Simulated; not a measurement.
## V_B in BP (F-43m), charge −2

Wanted: the geometry of V_B at charge −2 in BP (F-43m), and the states that it brings. We take a cell of 64 host atoms with 1 B taken out.

Main program and level: unnamed code; plane-wave PAW DFT, r2SCAN; relaxation and single points of a defect supercell at fixed charge in a uniform background.

## 1. Starting point

The cell holds 63 atoms: 31 B and 32 P. Cell: a = 9.073 Å, b = 9.073 Å, c = 9.073 Å, α = 90.0°, β = 90.0°, γ = 90.0°. It derives from BP (space group F-43m). Nearest the centre at fractional (0.500, 0.500, 0.500): P16 at 1.96 Å, P23 at 1.96 Å, P60 at 1.96 Å, P38 at 1.96 Å, B57 at 3.21 Å, B59 at 3.21 Å, B58 at 3.21 Å, B28 at 3.21 Å. The cell carries charge −2.

As a file:

```xyz
63
Lattice="9.0727 0.0000 0.0000 0.0000 0.0000 -9.0727 0.0000 9.0727 0.0000" Properties=species:S:1:pos:R:3 pbc="T T T"
B     0.0000    0.0000    0.0000
B     0.0000    2.2682   -2.2682
B     2.2682    2.2682    0.0000
B     2.2682    0.0000   -2.2682
P     1.1341    1.1341   -1.1341
P     1.1341    3.4023   -3.4023
P     3.4023    3.4023   -1.1341
P     3.4023    1.1341   -3.4023
B     0.0000    4.5364    0.0000
B     0.0000    6.8046   -2.2682
B     2.2682    6.8046    0.0000
B     2.2682    4.5364   -2.2682
P     1.1341    5.6705   -1.1341
P     1.1341    7.9386   -3.4023
P     3.4023    7.9386   -1.1341
P     3.4023    5.6705   -3.4023
B     0.0000    0.0000   -4.5364
B     0.0000    2.2682   -6.8046
B     2.2682    2.2682   -4.5364
B     2.2682    0.0000   -6.8046
P     1.1341    1.1341   -5.6705
P     1.1341    3.4023   -7.9386
P     3.4023    3.4023   -5.6705
P     3.4023    1.1341   -7.9386
B     0.0000    4.5364   -4.5364
B     0.0000    6.8046   -6.8046
B     2.2682    6.8046   -4.5364
B     2.2682    4.5364   -6.8046
P     1.1341    5.6705   -5.6705
P     1.1341    7.9386   -7.9386
P     3.4023    7.9386   -5.6705
P     3.4023    5.6705   -7.9386
B     4.5364    0.0000    0.0000
B     4.5364    2.2682   -2.2682
B     6.8046    2.2682    0.0000
B     6.8046    0.0000   -2.2682
P     5.6705    1.1341   -1.1341
P     5.6705    3.4023   -3.4023
P     7.9386    3.4023   -1.1341
P     7.9386    1.1341   -3.4023
B     4.5364    4.5364    0.0000
B     4.5364    6.8046   -2.2682
B     6.8046    6.8046    0.0000
B     6.8046    4.5364   -2.2682
P     5.6705    5.6705   -1.1341
P     5.6705    7.9386   -3.4023
P     7.9386    7.9386   -1.1341
P     7.9386    5.6705   -3.4023
B     4.5364    0.0000   -4.5364
B     4.5364    2.2682   -6.8046
B     6.8046    2.2682   -4.5364
B     6.8046    0.0000   -6.8046
P     5.6705    1.1341   -5.6705
P     5.6705    3.4023   -7.9386
P     7.9386    3.4023   -5.6705
P     7.9386    1.1341   -7.9386
B     4.5364    6.8046   -6.8046
B     6.8046    6.8046   -4.5364
B     6.8046    4.5364   -6.8046
P     5.6705    5.6705   -5.6705
P     5.6705    7.9386   -7.9386
P     7.9386    7.9386   -5.6705
P     7.9386    5.6705   -7.9386
```

The host's dielectric constants go in as inputs: 9.31 for the electrons alone, 9.42 with the ions, computed on the host (DFPT, PBEsol, on the r2SCAN cell), and a cell off the functional's own equilibrium shifts the ionic part.

The cell's shortest repeat is 9.1 Å.

The total moment is held at 1 μB.

## 2. Geometry, r2SCAN

Random displacements of about 0.05 Å break the site symmetry at the start, so that the relaxation can reach a distorted minimum if there is one. Forces are taken at one point at (¼, ¼, ¼). The cell holds 2 electrons more than the neutral one, with a uniform background that keeps it neutral on the whole. The electron count is odd, so at least one spin is unpaired; this run locks the moment at 1 μB.

Contents of qm2_M1.relax/input.yaml:

```yaml
crystal:
  lattice:
    - [4.53637082, 0.0, 0.0]
    - [0.0, 0.0, -4.53637082]
    - [0.0, 4.53637082, 0.0]
  atoms:
    - { symbol: B, position: [0.0, 0.0, 0.0] }
    - { symbol: B, position: [0.0, 0.5, 0.5] }
    - { symbol: B, position: [0.5, 0.0, 0.5] }
    - { symbol: B, position: [0.5, 0.5, 0.0] }
    - { symbol: P, position: [0.25, 0.25, 0.25] }
    - { symbol: P, position: [0.25, 0.75, 0.75] }
    - { symbol: P, position: [0.75, 0.25, 0.75] }
    - { symbol: P, position: [0.75, 0.75, 0.25] }
  supercell: [2, 2, 2]
  defects: [{ vacancy: 56 }]
total_charge: -2
basis:
  ecutwfc: 500
  xc_grid: 2
hamiltonian:
  xc: r2scan
  pseudopotentials: { kind: paw, paw: { folder: soft_1 } }
kpoints:
  mp_grid: { grid: [1, 1, 1], shift: [0.25, 0.25, 0.25] }
magnetization:
  spin_polarized: true
  initial_magnetization: 1
  spin_locking: { lock_magnetization: hard }
scf:
  occupations: { method: fixed }
  max_iter: 100
output:
  forces: true
  charged_corrections: { epsilon: 9.31, static_epsilon: 9.42 }
relax:
  f_tol: 0.02
  max_steps: 80
  random_displacement: { amplitude: 0.05, seed: 5515 }
checkpoint:
  write: "../qm2_M1.relax.run"
  compress: false
  write_wavefunctions: true
  write_every: 100000
```

Launch:

```
dft run input.yaml --threads 4 --pin off --max-ram 7536MiB --backend cpu --events-out ev --progress --plain --runs-dir out
```

Numbers of over 12 decimals in the logs are rounded to 6 here.

The log of the run:

```text
[... repeated set-up lines and file paths are left out, and long positions are rounded to six places ...]
Warning: This run holds its total moment fixed (magnetization.spin_locking.lock_magnetization: hard) and mixes its density by anderson or broyden (scf.mixing.algorithm, typed or taken by auto). [...]
Engine: dft, x86_64-unknown-linux-gnu
Pseudopotentials: kind: paw
Pseudopotential: B, paw, valence charge 3, recommended cutoff 500 eV (meta_gga), soft_1/B.paw
Pseudopotential: P, paw, valence charge 5, recommended cutoff 500 eV (meta_gga), soft_1/P.paw
Functional definition: r2SCAN
  parameter k0 = 0.174
  parameter k1 = 0.065
  parameter a1 = 4.9479
  exchange = r2scan_x(k0 = k0, k1 = k1, a1 = a1)
  correlation = r2scan_c
Crystal: 63 atoms, lattice volume = 746.819 Å³
Basis set: ecut = 500 eV, 18949 PW (Γ), exchange–correlation on 144×144×144 points (8 copies of the dense FFT grid, shifted against one another)
Bands: 191, of which v1, the nominal top of the filled ones, is band 128 counted from 1 (127 counted from 0)
Symmetry: 1 space group operations
k-points: 1
Non-local potential: B, projectors of the file, l = 0: 2, l = 1: 2, l = 2: 1
Non-local potential: P, projectors of the file, l = 0: 2, l = 1: 2, l = 2: 1
PAW form: soft (Blöchl's): semilocal exchange-correlation on the pseudo side does not see the compensation charge
PAW frozen core: B, regenerated for the run's functional (the file was generated under x = pbe(κ = 0.804, μ = 0.219515), c = pbe(β = 0.066725))
PAW frozen core: P, regenerated for the run's functional (the file was generated under x = pbe(κ = 0.804, μ = 0.219515), c = pbe(β = 0.066725))
PAW one-centre angular grid: B, 302 points (default); XC on 223 of its mesh's 2233 points in the sphere
PAW one-centre angular grid: P, 302 points (default); XC on 160 Gauss nodes
Initial density: superposition of atomic densities (chi_scale 0.1, normalization cell)
Starting moments: Σ|m| = 1 μB on 63 of 63 sites
Initial wavefunctions: pseudopotential atomic-orbital guess
Functional: x = r2scan, c = r2scan; τ floored in thin density (d = 2e-4 eV/Å³)
SCF iter   1: F=—  HF=-29163.010015 eV  |F-HF|=—  |Δ(HF+E_count)|=         —  Δρ=4.18e-2 (↑4.17e-2 ↓4.18e-2)  dr2=5.66e1  dr2_τ=1.68e0  dr2_m=5.27e-2  M=1.000 μB ∫|m|=1.007 μB  β_m=1.20  ethr=3.10e-3  ⟨swp⟩=6.0  Hψ=1366  notcnv=0  defer=120
preconditioner: auto → Resta (q_TF=auto, 2.281 Å⁻¹)  ε∞=4.5  [insulator: Δε(μ)=0.084 eV  Ē_g=11.607 eV  n_scr=146 (ndim 8)  ℏωp=21.7 eV  f_vac=0.000  ε∞_Penn≈4.5]
spin=Collinear: Resta preconditioning applied to the charge; magnetization (m = ρ↑ − ρ↓) channel mixes plain (no charge-response kernel on spin).
SCF iter   2: F=—  HF=-29155.876946 eV  |F-HF|=—  |Δ(HF+E_count)|=    7.13e0  Δρ=2.88e-2 (↑2.88e-2 ↓2.88e-2)  dr2=2.53e1  dr2_τ=5.39e-2  dr2_m=1.35e-3  M=1.000 μB ∫|m|=1.149 μB  β_m=1.20  ethr=3.10e-3  ⟨swp⟩=2.5  Hψ=609  notcnv=0  defer=119  κ⁻¹=1.0e0(r=1)
SCF iter   3: F=—  HF=-29152.162951 eV  |F-HF|=—  |Δ(HF+E_count)|=    3.71e0  Δρ=1.04e-2 (↑1.03e-2 ↓1.04e-2)  dr2=2.91e0  dr2_τ=1.18e-2  dr2_m=1.16e-3  M=1.000 μB ∫|m|=1.255 μB  β_m=1.20  ethr=3.10e-3  ⟨swp⟩=2.0  Hψ=536  notcnv=0  defer=120  κ⁻¹=6.5e-2(r=2)
SCF iter   4: F=—  HF=-29152.062834 eV  |F-HF|=—  |Δ(HF+E_count)|=   1.00e-1  Δρ=5.11e-3 (↑5.09e-3 ↓5.11e-3)  dr2=8.02e-1  dr2_τ=2.38e-3  dr2_m=1.82e-4  M=1.000 μB ∫|m|=1.227 μB  β_m=1.20  ethr=1.14e-3  ⟨swp⟩=3.0  Hψ=527  notcnv=0  defer=121  κ⁻¹=7.1e-3(r=3)
SCF iter   5: F=—  HF=-29152.030241 eV  |F-HF|=—  |Δ(HF+E_count)|=   3.26e-2  Δρ=1.01e-3 (↑9.70e-4 ↓1.01e-3)  dr2=2.11e-2  dr2_τ=4.97e-4  dr2_m=7.36e-4  M=1.000 μB ∫|m|=1.188 μB  β_m=1.20  ethr=3.15e-4  ⟨swp⟩=3.5  Hψ=530  notcnv=0  defer=121  κ⁻¹=2.0e-4(r=4)
SCF iter   6: F=—  HF=-29152.039042 eV  |F-HF|=—  |Δ(HF+E_count)|=   8.80e-3  Δρ=1.14e-3 (↑6.88e-4 ↓1.14e-3)  dr2=3.13e-2  dr2_τ=2.48e-4  dr2_m=1.17e-3  M=1.000 μB ∫|m|=1.209 μB  β_m=1.20  ethr=8.27e-6  ⟨swp⟩=3.5  Hψ=478  notcnv=0  defer=123  κ⁻¹=1.1e-4(r=5)
SCF iter   7: F=—  HF=-29152.038725 eV  |F-HF|=—  |Δ(HF+E_count)|=   3.17e-4  Δρ=1.13e-3 (↑6.99e-4 ↓1.13e-3)  dr2=3.01e-2  dr2_τ=2.53e-4  dr2_m=1.14e-3  M=1.000 μB ∫|m|=1.209 μB  β_m=1.20  ethr=8.27e-6  ⟨swp⟩=1.0  Hψ=268  notcnv=0  defer=123  κ⁻¹=2.6e-7(r=6)
SCF iter   8: F=—  HF=-29152.038136 eV  |F-HF|=—  |Δ(HF+E_count)|=   5.89e-4  Δρ=1.17e-3 (↑6.70e-4 ↓1.17e-3)  dr2=3.17e-2  dr2_τ=2.47e-4  dr2_m=1.44e-3  M=1.000 μB ∫|m|=1.211 μB  β_m=1.20  ethr=8.27e-6  ⟨swp⟩=2.0  Hψ=294  notcnv=0  defer=123  κ⁻¹=2.4e-7(r=7)
SCF iter   9: F=—  HF=-29152.036515 eV  |F-HF|=—  |Δ(HF+E_count)|=   1.62e-3  Δρ=1.74e-3 (↑6.79e-4 ↓1.74e-3)  dr2=7.21e-2  dr2_τ=3.98e-4  dr2_m=4.21e-3  M=1.000 μB ∫|m|=1.220 μB  β_m=1.20  ethr=8.27e-6  ⟨swp⟩=4.0  Hψ=536  notcnv=0  defer=123  κ⁻¹=2.0e-7(r=8)
SCF iter  10: F=—  HF=-29152.040741 eV  |F-HF|=—  |Δ(HF+E_count)|=   4.23e-3  Δρ=3.52e-4 (↑3.47e-4 ↓3.52e-4)  dr2=2.11e-3  dr2_τ=4.86e-5  dr2_m=5.52e-5  M=1.000 μB ∫|m|=1.215 μB  β_m=1.20  ethr=8.27e-6  ⟨swp⟩=5.0  Hψ=745  notcnv=0  defer=123  κ⁻¹=2.2e-7(r=8)
SCF iter  11: F=—  HF=-29152.042252 eV  |F-HF|=—  |Δ(HF+E_count)|=   1.51e-3  Δρ=4.54e-4 (↑1.75e-4 ↓4.54e-4)  dr2=4.47e-3  dr2_τ=2.42e-5  dr2_m=3.38e-4  M=1.000 μB ∫|m|=1.211 μB  β_m=1.20  ethr=8.29e-7  ⟨swp⟩=3.0  Hψ=626  notcnv=0  defer=123  κ⁻¹=2.0e-6(r=8)
SCF iter  12: F=—  HF=-29152.043029 eV  |F-HF|=—  |Δ(HF+E_count)|=   7.77e-4  Δρ=3.61e-4 (↑8.51e-5 ↓3.61e-4)  dr2=3.37e-3  dr2_τ=1.28e-5  dr2_m=1.92e-4  M=1.000 μB ∫|m|=1.208 μB  β_m=1.20  ethr=8.29e-7  ⟨swp⟩=3.0  Hψ=510  notcnv=0  defer=123  κ⁻¹=4.1e-6(r=8)
SCF iter  13: F=—  HF=-29152.043021 eV  |F-HF|=—  |Δ(HF+E_count)|=   7.75e-6  Δρ=3.60e-5 (↑2.55e-5 ↓3.60e-5)  dr2=5.18e-5  dr2_τ=2.30e-7  dr2_m=1.20e-6  M=1.000 μB ∫|m|=1.208 μB  β_m=1.20  ethr=8.29e-7  ⟨swp⟩=3.5  Hψ=563  notcnv=0  defer=123  κ⁻¹=2.0e-5(r=8)
SCF iter  14: F=—  HF=-29152.043024 eV  |F-HF|=—  |Δ(HF+E_count)|=   2.28e-6  Δρ=2.37e-5 (↑1.74e-5 ↓2.37e-5)  dr2=2.12e-5  dr2_τ=2.49e-7  dr2_m=6.98e-7  M=1.000 μB ∫|m|=1.207 μB  β_m=1.20  ethr=2.03e-8  ⟨swp⟩=3.0  Hψ=542  notcnv=0  defer=123  κ⁻¹=1.9e-5(r=8)
SCF iter  15: F=—  HF=-29152.043020 eV  |F-HF|=—  |Δ(HF+E_count)|=   3.22e-6  Δρ=7.92e-6 (↑7.44e-6 ↓7.92e-6)  dr2=1.73e-6  dr2_τ=5.49e-8  dr2_m=9.14e-8  M=1.000 μB ∫|m|=1.207 μB  β_m=1.20  ethr=3.92e-9  ⟨swp⟩=5.0  Hψ=1050  notcnv=0  κ⁻¹=1.5e-5(r=8)
SCF iter  16: F=—  HF=-29152.043020 eV  |F-HF|=—  |Δ(HF+E_count)|=   2.38e-7  Δρ=6.00e-6 (↑3.57e-6 ↓6.00e-6)  dr2=8.46e-7  dr2_τ=1.38e-8  dr2_m=4.65e-8  M=1.000 μB ∫|m|=1.207 μB  β_m=1.20  ethr=6.79e-10  ⟨swp⟩=4.5  Hψ=899  notcnv=0  κ⁻¹=2.1e-6(r=8)
[...]
SCF iter   4: F=—  HF=-29153.888219 eV  |F-HF|=—  |Δ(HF+E_count)|=   1.27e-6  Δρ=9.54e-6 (↑6.64e-6 ↓9.54e-6)  dr2=1.70e-6  dr2_τ=1.77e-8  dr2_m=2.73e-7  M=1.000 μB ∫|m|=1.200 μB  β_m=1.20  ethr=4.54e-9  ⟨swp⟩=2.5  Hψ=499  notcnv=0  defer=118  κ⁻¹=3.5e-2(r=3)
SCF iter   5: F=—  HF=-29153.888220 eV  |F-HF|=—  |Δ(HF+E_count)|=   8.57e-7  Δρ=8.67e-6 (↑4.68e-6 ↓8.67e-6)  dr2=1.77e-6  dr2_τ=8.10e-9  dr2_m=1.24e-7  M=1.000 μB ∫|m|=1.200 μB  β_m=1.20  ethr=6.65e-10  ⟨swp⟩=3.0  Hψ=500  notcnv=0  defer=118  κ⁻¹=1.8e-3(r=4)
SCF iter   6: F=—  HF=-29153.888220 eV  |F-HF|=—  |Δ(HF+E_count)|=   1.59e-7  Δρ=2.19e-6 (↑2.19e-6 ↓2.10e-6)  dr2=1.15e-7  dr2_τ=5.69e-10  dr2_m=2.37e-9  M=1.000 μB ∫|m|=1.200 μB  β_m=1.20  ethr=6.65e-10  ⟨swp⟩=3.0  Hψ=551  notcnv=0  defer=118  κ⁻¹=3.3e-4(r=5)
SCF iter   7: F=—  HF=-29153.888220 eV  |F-HF|=—  |Δ(HF+E_count)|=   2.29e-8  Δρ=1.99e-6 (↑1.10e-6 ↓1.99e-6)  dr2=8.73e-8  dr2_τ=4.78e-10  dr2_m=6.14e-9  M=1.000 μB ∫|m|=1.200 μB  β_m=1.20  ethr=3.92e-11  ⟨swp⟩=5.0  Hψ=1051  notcnv=0  κ⁻¹=3.2e-4(r=6)
SCF iter   8: F=—  HF=-29153.888220 eV  |F-HF|=—  |Δ(HF+E_count)|=   1.90e-8  Δρ=5.85e-7 (↑4.21e-7 ↓5.85e-7)  dr2=7.24e-9  dr2_τ=4.41e-11  dr2_m=4.64e-10  M=1.000 μB ∫|m|=1.200 μB  β_m=1.20  ethr=3.43e-11  ⟨swp⟩=5.0  Hψ=1045  notcnv=0  κ⁻¹=7.8e-5(r=7)
SCF iter   9: F=-29153.888220 eV  HF=-29153.888220 eV  |F-HF|=2.76e-10  |Δ(HF+E_count)|=   2.87e-9  Δρ=2.65e-7 (↑2.60e-7 ↓2.65e-7)  dr2=1.75e-9  dr2_τ=1.10e-11  dr2_m=3.00e-11  M=1.000 μB ∫|m|=1.200 μB  ethr=2.84e-12  ⟨swp⟩=4.0  Hψ=854  notcnv=0
SCF 7 converged in 9 iterations: F = -29153.888220 eV  dr2 = 1.75e-9
relax step   7: F+E_penalty+E_count = -29153.88821997 eV  Δ(F+E_penalty+E_count) = -6.626e-5 eV  max|allowed force component| = 7.304e-3 eV/Å  Δτ_max = 0.0011 Å  (9 SCF iters, accepted)
NSCF: frozen V_eff on 1 k-points
the band table was solved once a step of the walk had ended and its energy, with any forces and stress, was formed, with the checks that follow a solve (2205 applications of the Hamiltonian). They found nothing against the state; [...]
iter 1 solved again at ethr=1.00e-12 eV; its pass at ethr=3.10e-3 eV (dr2=1.76e-9 eV) is discarded
SCF iter   1: F=—  HF=-29153.888220 eV  |F-HF|=—  |Δ(HF+E_count)|=         —  Δρ=2.65e-7 (↑2.60e-7 ↓2.65e-7)  dr2=1.75e-9  dr2_τ=1.09e-11  dr2_m=3.01e-11  M=1.000 μB ∫|m|=1.200 μB  β_m=1.20  ethr=1.00e-12  ⟨swp⟩=2.5  Hψ=1334  notcnv=0
SCF iter   2: F=-29153.888220 eV  HF=-29153.888220 eV  |F-HF|=3.71e-10  |Δ(HF+E_count)|=  1.38e-10  Δρ=2.09e-7 (↑1.92e-7 ↓2.09e-7)  dr2=1.10e-9  dr2_τ=5.04e-12  dr2_m=6.77e-12  M=1.000 μB ∫|m|=1.200 μB  ethr=1.00e-12  ⟨swp⟩=2.0  Hψ=645  notcnv=0
SCF 8 converged in 2 iterations: F = -29153.888220 eV  dr2 = 1.10e-9
NSCF: frozen V_eff on 1 k-points
the band table was solved once a step of the walk had ended and its energy, with any forces and stress, was formed, with the checks that follow a solve (1338 applications of the Hamiltonian). They found nothing against the state; [...]
SCF converged after 2 iterations
Stability not checked: this state was not tested for a lower state beside it, because the mixer in use, unlike msr1, does not test its closes by its own steps (another_mixer; see scf.mixing.algorithm and scf.lower_state_search)
Magnetization: 1.0000 μB (128.0000 up, 127.0000 down)
Absolute magnetization: 1.2043 μB (∫|ρ↑−ρ↓|, with the PAW one-centre terms)
Spin contamination: 0.0068 ħ² per cell (⟨S²⟩ above its minimum at these occupations)
Per-site moments (μB) at R_I (Å): [(0.00124791, 0.810470), (-0.000422561, 0.811125), (-0.000798544, 0.809842), [... 60 left out ...]
Free energy (F): -29153.888220 eV
Harris-Foulkes:  -29153.888220 eV  (|F-HF|=3.71e-10)
Internal energy: -29153.888220 eV  (E = F + TS)
E sigma→0 (E₀):  -29153.888220 eV
Fermi energy:    9.757156 (↑ 9.655300, ↓ 9.757156) eV
--- Per-component energies (eV) ---
  E_band       = 588.804117
  E_kinetic    = 3840.158391
  E_local      = -1977.536593  (includes V_loc(G=0)·N_el)
  E_nonlocal   = 1243.354914
  E_hartree    = 561.583337
  E_xc         = -3234.155342
  E_vxc        = -3471.792285  (∫ρ·V_xc dr)
  E_paw        = -20582.091181  (= ΣΔE_a)
  E_vpaw       = -326.257115  (= ΣTr[D̂ρ^β])
  E_aug_tail   = 0.000009  (compensation charges beyond the density's cutoff)
  E_vtau       = 157.710140  (kinetic-family band-sum trace: ∫τ·v_τ [+ j·A + Jᵃ·Aᵃ] dr)
  E_ewald      = -9001.723095
  E_core_change = -3.478661  (= ΣΔE_core)
  E_smearing   = -0.000000  (= −TS)
  E_closure    = -0.000000  (closes the sum)
  E_deformation_potential = -32.129208  (in the stress; not in F)
  Σ components = -29153.888220   (vs F -29153.888220, Δ=0.00e0)
--- Forces (eV/Å), atoms counted from 1 ---
  atom   1  B      0.00021301    -0.00004293     0.00014216
  atom   2  B     -0.00045596     0.00011611     0.00039857
  [... 9 atoms left out ...]
  atom  12  B      0.00111266    -0.00142094    -0.00069449
  [... 3 atoms left out ...]
  atom  16  P     -0.00229570    -0.00183412    -0.00117009
  [... 2 atoms left out ...]
  atom  19  B     -0.00078888    -0.00190620    -0.00014676
  [... 3 atoms left out ...]
  atom  23  P     -0.00345771     0.00543855     0.00041874
  [... 3 atoms left out ...]
  atom  27  B      0.00069337    -0.00077274    -0.00110893
  atom  28  B     -0.00053018    -0.00400801    -0.00051540
  [... 9 atoms left out ...]
  atom  38  P     -0.00084859     0.00731567    -0.00095969
  [... 3 atoms left out ...]
  atom  42  B      0.00291623    -0.00277660    -0.00132481
  [... 7 atoms left out ...]
  atom  50  B      0.00271191     0.00103318     0.00168498
  [... 9 atoms left out ...]
  atom  60  P      0.00239589    -0.00153591    -0.00235266
  [... 3 atoms left out ...]
  max |Σ_I F_I| component: 3.29e-3 eV/Å
--- Charged-cell corrections in eV (Makov–Payne, q = -2.000 e, ε = 9.420) ---
  F (periodic)     = -29153.888220  (uncorrected; the corrections below are reported, never added to it)
  E_corr1          = +0.956087  (monopole, q²α_M/2εL)
  F Makov-Payne    = -29152.932133  (F + E_corr1; no measured alignment; for a localised charge, not one spread in a band: unchecked)
  no potential alignment in this run, which stands beside a crystal: run the host's input off dft write-host-input, and read the two finished runs by dft place-levels (neither reads a slab, a wire or a sheet, whose cell leaves a vacuum)
--- Band table (eV) ---
  k-point 0 ↑: bands = ["-6.9324", "-6.1955", "-6.1810", "-6.0546", [... 183 left out ...] "15.3414", "15.3484", "15.3755", "15.4654"]
  k-point 0 ↓: bands = ["-6.9192", "-6.1771", "-6.1688", "-6.0435", [... 183 left out ...] "15.3722", "15.3962", "15.4159", "15.4855"]
--- Relaxed structure (7 steps of the walk, 6 accepted, 0 SCFs on fresh bases) ---
  F+E_penalty+E_count = -29153.88821997 eV   max|allowed force component| = 7.304e-3 eV/Å
  atoms:
    - { symbol: B, position: [-0.000418, -0.000373, -1.8984667408611385e-5] }
    - { symbol: B, position: [-0.000356, 0.250834, 0.251063] }
    [... 9 atoms left out ...]
    - { symbol: B, position: [0.250686, 0.249568, 0.501276] }
    [... 3 atoms left out ...]
    - { symbol: P, position: [0.381295, 0.372270, 0.620966] }
    [... 2 atoms left out ...]
    - { symbol: B, position: [0.250328, 0.503807, 0.250592] }
    [... 3 atoms left out ...]
    - { symbol: P, position: [0.377753, 0.624652, 0.376968] }
    [... 3 atoms left out ...]
    - { symbol: B, position: [0.253642, 0.499043, 0.746151] }
    - { symbol: B, position: [0.249248, 0.750745, 0.496648] }
    [... 9 atoms left out ...]
    - { symbol: P, position: [0.620195, 0.372415, 0.380633] }
    [... 3 atoms left out ...]
    - { symbol: B, position: [0.499176, 0.248342, 0.749997] }
    [... 7 atoms left out ...]
    - { symbol: B, position: [0.496195, 0.751277, 0.248938] }
    [... 9 atoms left out ...]
    - { symbol: P, position: [0.620335, 0.620373, 0.621003] }
    [... 3 atoms left out ...]
```

Run time: 93 s. Hardware: 4 threads of Intel Xeon 6975P-C (Granite Rapids), shared host; peak memory 2.5 GiB.

The steps of the relaxation:

```csv
step,energy less that of the first step (eV),largest force component (eV/Å)
1,0.0000,1.8701
2,-1.4049,1.0750
3,-1.7576,0.5636
4,-1.8273,0.2502
5,-1.8111,0.4206
6,-1.8451,0.0122
7,-1.8452,0.0073
```

Relaxation step 5 was tried and not accepted.

The atoms that moved most (Å, from the sites as typed, ahead of the random displacement, the mean shift of all atoms taken out):

```csv
atom,dx,dy,dz,length
P16,0.060,-0.037,0.022,0.074
P38,-0.040,0.051,0.021,0.068
P60,-0.039,-0.037,0.039,0.066
B51,-0.037,0.035,0.003,0.051
B27,0.036,-0.035,0.006,0.051
B19,0.006,0.005,-0.037,0.038
B50,-0.031,-0.010,-0.014,0.036
P23,0.028,0.018,0.000,0.033
```

The largest force component ends at 0.0073 eV/Å, within the tolerance of 0.02 eV/Å. The energy fell by 1.85 eV, counted from the randomly displaced start.

Neighbours of the ideal centre at the end:

```csv
atom,distance (Å)
P60,1.895
P38,1.924
P16,1.925
P23,1.938
B51,3.154
B27,3.160
B59,3.186
B57,3.190
B58,3.195
B19,3.202
B34,3.206
B12,3.206
B44,3.208
B28,3.217
B42,3.218
B50,3.223
```

(Continued in part 2 of 2.)

[Logs are printed without paths, hosts, clocks, repeated set-up lines and the standing remarks that a program may print on its own settings, such as how far it seeks lower states.]

[Hosts, paths, dates, database ids (printed as entryN), source tags and the programs' standing remarks are cut or masked in the printed files.]

[A defect's name tells the site on which it was built; relaxed atoms can leave that site.]

[For some hosts the program warned that the k-mesh of the response run may be too coarse for force constants and the static dielectric constant; such warnings are not shown here.]
